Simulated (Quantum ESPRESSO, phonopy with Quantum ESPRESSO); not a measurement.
# CaF2 (Fm-3m): a volume series of phonon spectra, part 6 of 8

Wanted: mode Grüneisen parameters of CaF2 and a free-energy fit over volumes.

Experimental results on record:
- heat capacity C_P per formula unit 68.7 J/mol/K near room temperature (given in “High-Throughput Prediction of Finite-Temperature Properties using the Quasi-Harmonic Approximation”, 2016, arXiv:1603.06924)

Quantum ESPRESSO 7.5; DFT LDA, scalar-relativistic, plane waves, PseudoDojo norm-conserving pseudopotentials.

So far. Step 5 (Born charges and dielectric tensor): The Born charges sum to zero within 4.4e-4 e; the rest is removed before use. Acoustic frequencies in this log differ from zero by the error of the sum rule, which ph.x does not impose. Step 6 (Forces on a displaced cell): At this level the gap is 7.43 eV on the k-mesh of the self-consistent run, which can miss the band edges.

### 8. Phonons, V/V0 1

This step: DFT LDA, scalar-relativistic, plane waves, PseudoDojo norm-conserving pseudopotentials (phonopy with Quantum ESPRESSO 4.10.0 / 7.5).

Run time: 13 min. Hardware: 4 threads of Arm Neoverse V1, shared host.

This step gave:

```
point group                              : m-3m
highest frequency                        : 488.5 cm⁻¹
Debye temperature from the second moment : 526 K
lowest frequency on the path             : 0 cm⁻¹
zero-point energy                        : 0.1508 eV/cell
```

Phonopy, LO-TO term from ph.x's tensors. The phonon branches at the labelled points (cm⁻¹):

| point | branch 1 | branch 2 | branch 3 | branch 4 | branch 5 | branch 6 | branch 7 | branch 8 | branch 9 |
| --- | --- | --- | --- | --- | --- | --- | --- | --- | --- |
| Γ | 0 | 0 | 0 | 279 | 279 | 340 | 340 | 340 | 488 |
| halfway | 117 | 117 | 213 | 251 | 251 | 268 | 349 | 349 | 461 |
| X | 160 | 198 | 198 | 202 | 202 | 335 | 351 | 351 | 406 |
| halfway | 164 | 196 | 208 | 211 | 215 | 326 | 349 | 349 | 402 |
| U | 174 | 189 | 224 | 231 | 250 | 304 | 341 | 346 | 390 |
| jump to K | 174 | 189 | 224 | 231 | 250 | 304 | 341 | 346 | 390 |
| halfway | 130 | 131 | 206 | 250 | 299 | 301 | 317 | 347 | 434 |
| Γ | 0 | 0 | 0 | 279 | 279 | 340 | 340 | 340 | 488 |
| halfway | 106 | 106 | 176 | 281 | 281 | 326 | 326 | 329 | 448 |
| L | 146 | 146 | 276 | 294 | 294 | 303 | 303 | 350 | 355 |
| halfway | 171 | 195 | 220 | 249 | 294 | 304 | 305 | 363 | 371 |
| W | 180 | 191 | 213 | 260 | 260 | 300 | 300 | 375 | 377 |
| halfway | 168 | 199 | 206 | 218 | 231 | 318 | 336 | 358 | 397 |
| X | 160 | 198 | 198 | 202 | 202 | 335 | 351 | 351 | 406 |

The phonon branches as a text plot (rows in cm⁻¹):

```
    478 |*****                     ********
    458 |     **                 **        *
    438 |       ***             *           *
    417 |          **                        **
    397 |            ******   **               *            *****
    377 |                  ***                  *     ******
    356 |    ********************                ******     *****
    336 |****        *** ***     ************   *            ****
    315 |  **      **   **  *******          **** ****     ****
    295 |    *    *       *********            **************
    275 |**** **           *  **   ************ *****   **
    254 |    *****        * **  ***            *    *********
    234 |       ***      *******                     *      **
    214 |     **   ** *****     *            **       ** ********
    193 |         *********                           ***********
    173 |    *    ***  *******              *       **** ******
    153 |            **       ** **             ******         **
    132 |       **              *          * ***
    112 |  ** **                 ****       *
     92 |    *                   **      ***
     71 |  **                      **
     51 | *                          *  ***
     31 | *                          *  *
     10 |*                            **
         Γ           X  U|K            Γ         L        W     X
```

Harmonic. Thermo, by row:

| T (K) | F_vib (meV/atom) | S (J/mol-atom/K) | C_V (J/mol-atom/K) |
| --- | --- | --- | --- |
| 0 | 50.27 | 0 | 0 |
| 50 | 50.2 | 0.588 | 1.909 |
| 100 | 49.12 | 3.996 | 8.971 |
| 150 | 45.82 | 8.812 | 14.74 |
| 200 | 40.01 | 13.57 | 18.2 |
| 250 | 31.84 | 17.87 | 20.26 |
| 300 | 21.57 | 21.69 | 21.53 |
| 350 | 9.43 | 25.07 | 22.36 |
| 400 | -4.36 | 28.1 | 22.93 |
| 450 | -19.64 | 30.82 | 23.33 |
| 500 | -36.26 | 33.3 | 23.62 |
| 550 | -54.11 | 35.56 | 23.84 |
| 600 | -73.09 | 37.64 | 24.01 |
| 650 | -93.1 | 39.57 | 24.15 |
| 700 | -114.1 | 41.36 | 24.25 |
| 750 | -135.9 | 43.04 | 24.34 |
| 800 | -158.7 | 44.61 | 24.41 |
| 850 | -182.2 | 46.09 | 24.47 |
| 900 | -206.4 | 47.49 | 24.52 |
| 950 | -231.4 | 48.82 | 24.56 |
| 1000 | -257 | 50.08 | 24.6 |

Phonopy on the run's constants, 19x19x19 mesh, Gaussian sigma 3.7 cm⁻¹. Modes against wavenumber; read off at these points; values in 1/cm⁻¹/cell:

| wavenumber (cm⁻¹) | Ca | F |
| --- | --- | --- |
| -10.0 | 0 | 0 |
| 0.0 | 2.0e-5 | 2.0e-5 |
| 10.0 | 0 | 0 |
| 20.0 | 8.7e-5 | 7.7e-5 |
| 30.0 | 1.3e-4 | 1.2e-4 |
| 40.0 | 3.9e-4 | 3.6e-4 |
| 50.0 | 4.8e-4 | 4.4e-4 |
| 60.0 | 8.3e-4 | 7.3e-4 |
| 70.0 | 0.00108 | 9.3e-4 |
| 80.0 | 0.00175 | 0.00146 |
| 90.0 | 0.00185 | 0.00151 |
| 100.0 | 0.00316 | 0.00244 |
| 110.0 | 0.00352 | 0.00269 |
| 120.0 | 0.00461 | 0.00320 |
| 130.0 | 0.00732 | 0.00494 |
| 140.0 | 0.00933 | 0.00548 |
| 150.0 | 0.0138 | 0.00744 |
| 160.0 | 0.0151 | 0.00964 |
| 163.9 | 0.0155 | 0.0114 |
| 170.0 | 0.0152 | 0.0138 |
| 180.0 | 0.0153 | 0.0223 |
| 183.6 | 0.0152 | 0.0236 |
| 190.0 | 0.0138 | 0.0202 |
| 200.0 | 0.00935 | 0.0154 |
| 210.0 | 0.00622 | 0.0129 |
| 220.0 | 0.00576 | 0.0150 |
| 230.0 | 0.0101 | 0.0204 |
| 240.0 | 0.0139 | 0.0215 |
| 250.0 | 0.0159 | 0.0250 |
| 252.6 | 0.0159 | 0.0256 |
| 260.0 | 0.0138 | 0.0245 |
| 270.0 | 0.0151 | 0.0237 |
| 280.0 | 0.0149 | 0.0235 |
| 290.0 | 0.0197 | 0.0245 |
| 291.9 | 0.0208 | 0.0245 |
| 300.0 | 0.0169 | 0.0225 |
| 310.0 | 0.00981 | 0.0255 |
| 320.0 | 0.00567 | 0.0239 |
| 330.0 | 0.00337 | 0.0269 |
| 340.0 | 0.00232 | 0.0401 |
| 347.7 | 0.00304 | 0.0503 |
| 350.0 | 0.00312 | 0.0492 |
| 360.0 | 0.00175 | 0.0262 |
| 370.0 | 0.00117 | 0.0128 |
| 380.0 | 0.00192 | 0.0161 |
| 390.0 | 0.00225 | 0.0127 |
| 400.0 | 0.00242 | 0.0106 |
| 410.0 | 0.00259 | 0.00772 |
| 420.0 | 0.00273 | 0.00565 |
| 430.0 | 0.00250 | 0.00435 |
| 440.0 | 0.00236 | 0.00355 |
| 450.0 | 0.00214 | 0.00288 |
| 460.0 | 0.00178 | 0.00221 |
| 470.0 | 0.00140 | 0.00164 |
| 480.0 | 9.1e-4 | 0.00101 |
| 490.0 | 1.6e-4 | 1.8e-4 |
| 500.0 | 0 | 0 |

No LO-TO term. Modes at Γ, with each element's share of the kinetic energy:

| mode | frequency (cm⁻¹) | symmetry | Ca % | F % |
| --- | --- | --- | --- | --- |
| 1 | 0.0 | T1u | 51 | 49 |
| 2 | 0.0 | T1u | 51 | 49 |
| 3 | 0.0 | T1u | 51 | 49 |
| 4 | 279.0 | T1u | 49 | 51 |
| 5 | 279.0 | T1u | 49 | 51 |
| 6 | 279.0 | T1u | 49 | 51 |
| 7 | 339.7 | T2g | 0 | 100 |
| 8 | 339.7 | T2g | 0 | 100 |
| 9 | 339.7 | T2g | 0 | 100 |

Displacements in mode 5 (279.0 cm⁻¹), the largest set to 1:
```
Ca1  0.95  0.46  0.06
F2  -1.00 -0.48 -0.06
F3  -1.00 -0.48 -0.06
```

Displacements in mode 7 (339.7 cm⁻¹), the largest set to 1:
```
Ca1  0.00  0.00  0.00
F2   0.17  0.08 -1.00
F3  -0.17 -0.08  1.00
```

No mode is imaginary beyond numerical noise along the path.

The time given is that of the 2 pw.x runs on displaced cells behind this step.

### 9. Ground state at this cell, V/V0 1.015

A tight ground state at this cell gives the energy of this member; its pressure is the stress at this cutoff, which can carry an offset from the finite basis.

This step: DFT LDA, scalar-relativistic, plane waves, PseudoDojo norm-conserving pseudopotentials (Quantum ESPRESSO 7.5).

System of this step: CaF2. The structure is cubic, space group Fm-3m (No. 225). Conventional cell: a = 5.347 Å, b = 5.347 Å, c = 5.347 Å, α = 90.00°, β = 90.00°, γ = 90.00°. Nearest to Ca lie 8 F at 2.32 Å. F has 4 Ca at 2.32 Å nearest. Farther neighbours and most contacts between anions are not listed.

The input, scf.in:

```
&control
   calculation = 'scf'
   prefix = 'x'
   outdir = './tmp'
   pseudo_dir = './pseudo'
   tprnfor = .true.
   tstress = .true.
/
&system
   ibrav = 0
   nat = 3
   ntyp = 2
   ecutwfc = 84.0
   occupations = 'fixed'
   nbnd = 14
/
&electrons
   conv_thr = 1.0d-12
   mixing_beta = 0.7
   electron_maxstep = 100
/
ATOMIC_SPECIES
 Ca     40.0780  Ca.upf
 F      18.9984  F.upf
CELL_PARAMETERS angstrom
     0.000000000    2.673442810    2.673442810
     2.673442810    0.000000000    2.673442810
     2.673442810    2.673442810    0.000000000
ATOMIC_POSITIONS crystal
 Ca     0.000000000   0.000000000   0.000000000
 F      0.250000000   0.250000000   0.250000000
 F      0.750000000   0.750000000   0.750000000
K_POINTS automatic
 8 8 8 0 0 0
```

On the command line:

```sh
OMP_NUM_THREADS=1 mpirun -n 4 pw.x -nk 4 -in scf.in > scf.out
```

Log:

```text
[banner, memory and clock lines left out]
Program PWSCF v.7.5

     Message from routine setup:
     using ibrav=0 with symmetry is DISCOURAGED, use correct ibrav instead

     G-vector sticks info

     bravais-lattice index     =            0
     lattice parameter (alat)  =       7.1447  a.u.
     unit-cell volume          =     257.8928 (a.u.)^3
     number of atoms/cell      =            3
     number of atomic types    =            2
     number of electrons       =        24.00
[...]
atom    3 type  2   force =    -0.00000000   -0.00000000    0.00000000

     Total force =     0.000000     Total SCF correction =     0.000000

     Computing stress (Cartesian axis) and pressure

          total   stress  (Ry/bohr**3)                   (kbar)     P=      -14.74
[...]
-0.00000000  -0.00010022  -0.00000000           -0.00      -14.74       -0.00
  -0.00000000  -0.00000000  -0.00010022           -0.00       -0.00      -14.74

     XML data file, charge density, pseudopotentials, collected wavefunctions
[key lines of the parts left out:]
!    total energy              =    -176.20568324 Ry
convergence has been achieved in  14 iterations
```

Elapsed: 13 s, on 4 MPI ranks; 53 s of CPU time.

At this level the gap is 7.33 eV on the k-mesh of the self-consistent run, which can miss the band edges.

### 10. Zone-centre response

In a polar crystal the Born charges and ε∞ give the long-range dipole term that a finite supercell misses. They are those of this k-mesh and were not tested on a denser one; where the gap is small they converge slowly, and the LO modes with them.

The input, ph.in:

```
phonons
&inputph
   prefix = 'x'
   outdir = './tmp'
   fildyn = 'x.dyn'
   tr2_ph = 1.0d-18
   epsil = .true.
/
0.000000000 0.000000000 0.000000000
```

scf.in is that of step 9.

On the command line:

```sh
OMP_NUM_THREADS=1 mpirun -n 4 ph.x -nk 4 -in ph.in > ph.out
```

Log:

```text
[banner, memory and clock lines left out]
Program PHONON v.7.5

     ./tmp/x.save/

     IMPORTANT: XC functional enforced from input :
     Exchange-correlation= PW
                           (   1   4   0   0   0   0   0)
     Any further DFT definition will be discarded
     Please, verify this is what you really want

     G-vector sticks info

     Reading collected, re-writing distributed wavefunctions in ./tmp/

     Number and degeneracy of irreps per q-point
       N         xq(1)         xq(2)         xq(3)   N irreps
[...]
freq (    1) =      -0.078131 [THz] =      -2.606165 [cm-1]
     freq (    2) =      -0.078131 [THz] =      -2.606165 [cm-1]
     freq (    3) =      -0.078131 [THz] =      -2.606165 [cm-1]
[...]
freq (    8) =       9.933517 [THz] =     331.346459 [cm-1]
     freq (    9) =       9.933517 [THz] =     331.346459 [cm-1]
 **************************************************************************

     Mode symmetry, O_h (m-3m)  point group:

     freq (   1-   3) =         -2.6  [cm-1]   --> T_1u G_15  G_4- I
     freq (   4-   6) =        268.2  [cm-1]   --> T_1u G_15  G_4- I
     freq (   7-   9) =        331.3  [cm-1]   --> T_2g G_25' G_5+ R
```

It took 4.3 min on 4 MPI ranks.

ε∞:

```
2.35 0.00 0.00
0.00 2.35 0.00
0.00 0.00 2.35
```

The Born charges sum to zero within 4.4e-4 e; the rest is removed before use. Acoustic frequencies in this log differ from zero by the error of the sum rule, which ph.x does not impose.

### 11. Forces on a displaced cell

One atom (for the harmonic constants) or a pair of atoms (for the cubic ones) is moved by a few hundredths of an ångström; the forces on all atoms give a column of force constants. The threshold is tight because the forces are small.

System of this step: CaF2. It takes space group Imm2 (No. 44, orthorhombic). Conventional cell: a = 7.562 Å, b = 10.694 Å, c = 7.562 Å, α = 90.00°, β = 90.00°, γ = 90.00°. Nearest to Ca lie 8 F at 2.30 to 2.33 Å. Nearest to Ca lie 8 F at 2.32 Å. Nearest to F lie 4 Ca at 2.30 to 2.32 Å. Farther neighbours and most contacts between anions are not listed.

The input, disp-00001.in:

```
&control
   calculation = 'scf'
   prefix = 'x'
   outdir = './tmp'
   pseudo_dir = './pseudo'
   tprnfor = .true.
   disk_io = 'none'
/
&system
   ibrav = 0
   nat = 24
   ntyp = 2
   ecutwfc = 84.0
   occupations = 'fixed'
   nbnd = 98
/
&electrons
   conv_thr = 1.0d-11
   mixing_beta = 0.7
   electron_maxstep = 100
/
ATOMIC_SPECIES
 Ca     40.0780  Ca.upf
 F      18.9984  F.upf
CELL_PARAMETERS angstrom
     0.000000000    5.346885620    5.346885620
     5.346885620    0.000000000    5.346885620
     5.346885620    5.346885620    0.000000000
ATOMIC_POSITIONS crystal
 Ca     0.002644930   0.000000000   0.000000000
 Ca     0.500000000   0.000000000   0.000000000
 Ca     0.000000000   0.500000000   0.000000000
 Ca     0.500000000   0.500000000   0.000000000
 Ca     0.000000000   0.000000000   0.500000000
 Ca     0.500000000   0.000000000   0.500000000
 Ca     0.000000000   0.500000000   0.500000000
 Ca     0.500000000   0.500000000   0.500000000
 F      0.125000000   0.125000000   0.125000000
 F      0.625000000   0.125000000   0.125000000
 F      0.125000000   0.625000000   0.125000000
 F      0.625000000   0.625000000   0.125000000
 F      0.125000000   0.125000000   0.625000000
 F      0.625000000   0.125000000   0.625000000
 F      0.125000000   0.625000000   0.625000000
 F      0.625000000   0.625000000   0.625000000
 F      0.375000000   0.375000000   0.375000000
 F      0.875000000   0.375000000   0.375000000
 F      0.375000000   0.875000000   0.375000000
 F      0.875000000   0.875000000   0.375000000
 F      0.375000000   0.375000000   0.875000000
 F      0.875000000   0.375000000   0.875000000
 F      0.375000000   0.875000000   0.875000000
 F      0.875000000   0.875000000   0.875000000
K_POINTS automatic
 3 3 3 0 0 0
```

On the command line:

```sh
OMP_NUM_THREADS=1 mpirun -n 2 pw.x -nk 2 -in disp-00001.in > disp-00001.out
```

Log:

```text
[banner, memory and clock lines left out]
Program PWSCF v.7.5

     Message from routine setup:
     using ibrav=0 with symmetry is DISCOURAGED, use correct ibrav instead

     G-vector sticks info

     bravais-lattice index     =            0
     lattice parameter (alat)  =      14.2894  a.u.
     unit-cell volume          =    2063.1428 (a.u.)^3
     number of atoms/cell      =           24
     number of atomic types    =            2
     number of electrons       =       192.00
[...]
atom    1 type  1   force =     0.00000000   -0.00471085   -0.00471085
     atom    2 type  1   force =     0.00000000    0.00161767    0.00161767
     atom    3 type  1   force =     0.00087401   -0.00058020    0.00074346
[...]
atom   23 type  2   force =    -0.00024783    0.00059496    0.00059496
     atom   24 type  2   force =     0.00015678    0.00050105    0.00050105

     Total force =     0.007761     Total SCF correction =     0.000007
     Message from routine punch:
     Nothing written, as per user request (disk_io='none')
[key lines of the parts left out:]
!    total energy              =   -1409.64534169 Ry
convergence has been achieved in  13 iterations
```

Run time: 9.4 min. Hardware: 2 MPI ranks.

### 12. Phonons, V/V0 1.015

This step: DFT LDA, scalar-relativistic, plane waves, PseudoDojo norm-conserving pseudopotentials (phonopy with Quantum ESPRESSO 4.10.0 / 7.5).

The job ended after 12 min (4 threads).

Phonopy, LO-TO term from ph.x's tensors. The phonon branches at the labelled points (cm⁻¹):

| point | branch 1 | branch 2 | branch 3 | branch 4 | branch 5 | branch 6 | branch 7 | branch 8 | branch 9 |
| --- | --- | --- | --- | --- | --- | --- | --- | --- | --- |
| Γ | 0 | 0 | 0 | 268 | 268 | 331 | 331 | 331 | 480 |
| halfway | 114 | 114 | 209 | 242 | 242 | 261 | 340 | 340 | 453 |
| X | 151 | 194 | 194 | 195 | 195 | 329 | 341 | 341 | 399 |
| halfway | 156 | 192 | 200 | 203 | 211 | 320 | 338 | 340 | 394 |
| U | 166 | 186 | 216 | 224 | 245 | 296 | 331 | 338 | 382 |
| jump to K | 166 | 186 | 216 | 224 | 245 | 296 | 331 | 338 | 382 |
| halfway | 128 | 130 | 200 | 242 | 290 | 291 | 308 | 339 | 426 |
| Γ | 0 | 0 | 0 | 268 | 268 | 331 | 331 | 331 | 480 |
| halfway | 105 | 105 | 171 | 271 | 271 | 317 | 317 | 321 | 440 |
| L | 145 | 145 | 265 | 287 | 287 | 292 | 292 | 344 | 352 |
| halfway | 168 | 192 | 212 | 242 | 284 | 294 | 298 | 356 | 363 |
| W | 171 | 183 | 208 | 257 | 257 | 289 | 289 | 366 | 369 |
| halfway | 159 | 190 | 202 | 215 | 223 | 312 | 326 | 348 | 389 |
| X | 151 | 194 | 194 | 195 | 195 | 329 | 341 | 341 | 399 |

The phonon branches as a text plot (rows in cm⁻¹):

```
    470 |*****                     ********
    450 |     **                 **        *
    430 |       ***             *           *
    410 |          **                        **
    390 |            ******   **               *             ****
    370 |                  ***                  *     *******
    350 |       *******    *****                 *******    *****
    330 |*******     *******    *************   *            ****
    310 |  **      **   **  *******         ****    **      ***
    290 |    *    *       *   *****             *************
    270 |**** **           *****   ************* ****   **
    250 |    *****        * **  *****           * ***********
    230 |       ***      *******               *     *      **
    210 |     **   **  ****                  **       *  *******
    190 |         *  ******     *                     ***********
    170 |    *    ***    *****              *       **** ****
    150 |            ****     ** **             ******       ****
    130 |       **              *          * ***
    110 |  ** **                 ****       *
     90 |    *                   **      ***
     70 |                          **
     50 | ***                        *  ***
     30 | *                          *  *
     10 |*                            **
         Γ           X  U|K            Γ         L        W     X
```

No mode is imaginary beyond numerical noise along the path. The highest zone-centre mode (no LO–TO term) moved by -2.4 % for a volume change of +1.5 %.

The time given is that of the 2 pw.x runs on displaced cells behind this step.

### 13. Ground state at this cell, V/V0 0.985

A tight ground state at this cell gives the energy of this member; its pressure is the stress at this cutoff, which can carry an offset from the finite basis.

This step: DFT LDA, scalar-relativistic, plane waves, PseudoDojo norm-conserving pseudopotentials (Quantum ESPRESSO 7.5).

System of this step: CaF2. Symmetry: Fm-3m, No. 225, cubic system. The conventional cell has a = 5.294 Å, b = 5.294 Å, c = 5.294 Å, α = 90.00°, β = 90.00°, γ = 90.00°. Ca has 8 F at 2.29 Å nearest. F has 4 Ca at 2.29 Å nearest. Farther neighbours and most contacts between anions are not listed.

scf.in: that of step 10 with these lines changed.

```diff
@@ -25,5 +25,5 @@
 CELL_PARAMETERS angstrom
-     0.000000000    2.673442810    2.673442810
-     2.673442810    0.000000000    2.673442810
-     2.673442810    2.673442810    0.000000000
+     0.000000000    2.646839624    2.646839624
+     2.646839624    0.000000000    2.646839624
+     2.646839624    2.646839624    0.000000000
 ATOMIC_POSITIONS crystal
```

On the command line:

```sh
OMP_NUM_THREADS=1 mpirun -n 4 pw.x -nk 4 -in scf.in > scf.out
```

Log:

```text
[banner, memory and clock lines left out]
Program PWSCF v.7.5

     Message from routine setup:
     using ibrav=0 with symmetry is DISCOURAGED, use correct ibrav instead

     G-vector sticks info

     bravais-lattice index     =            0
     lattice parameter (alat)  =       7.0736  a.u.
     unit-cell volume          =     250.2704 (a.u.)^3
     number of atoms/cell      =            3
     number of atomic types    =            2
     number of electrons       =        24.00
[...]
atom    3 type  2   force =     0.00000000    0.00000000    0.00000000

     Total force =     0.000000     Total SCF correction =     0.000000

     Computing stress (Cartesian axis) and pressure

          total   stress  (Ry/bohr**3)                   (kbar)     P=       15.81
[...]
-0.00000000   0.00010748   0.00000000           -0.00       15.81        0.00
   0.00000000   0.00000000   0.00010748            0.00        0.00       15.81

     XML data file, charge density, pseudopotentials, collected wavefunctions
[key lines of the parts left out:]
!    total energy              =    -176.20566999 Ry
convergence has been achieved in  14 iterations
```

It took 13 s on 4 MPI ranks.

The run ends at a pressure of 1.58 GPa.

(Continued in part 7 of 8.)

[Logs are printed without paths, hosts, clocks, repeated set-up lines and the standing remarks that a program may print on its own settings, such as how far it seeks lower states.]

[Hosts, paths, dates, database ids (printed as entryN), source tags and the programs' standing remarks are cut or masked in the printed files.]

[A step with changed settings may run another functional than the one named; its input shows which.]

[Of the runs on displaced cells, only some may be shown.]
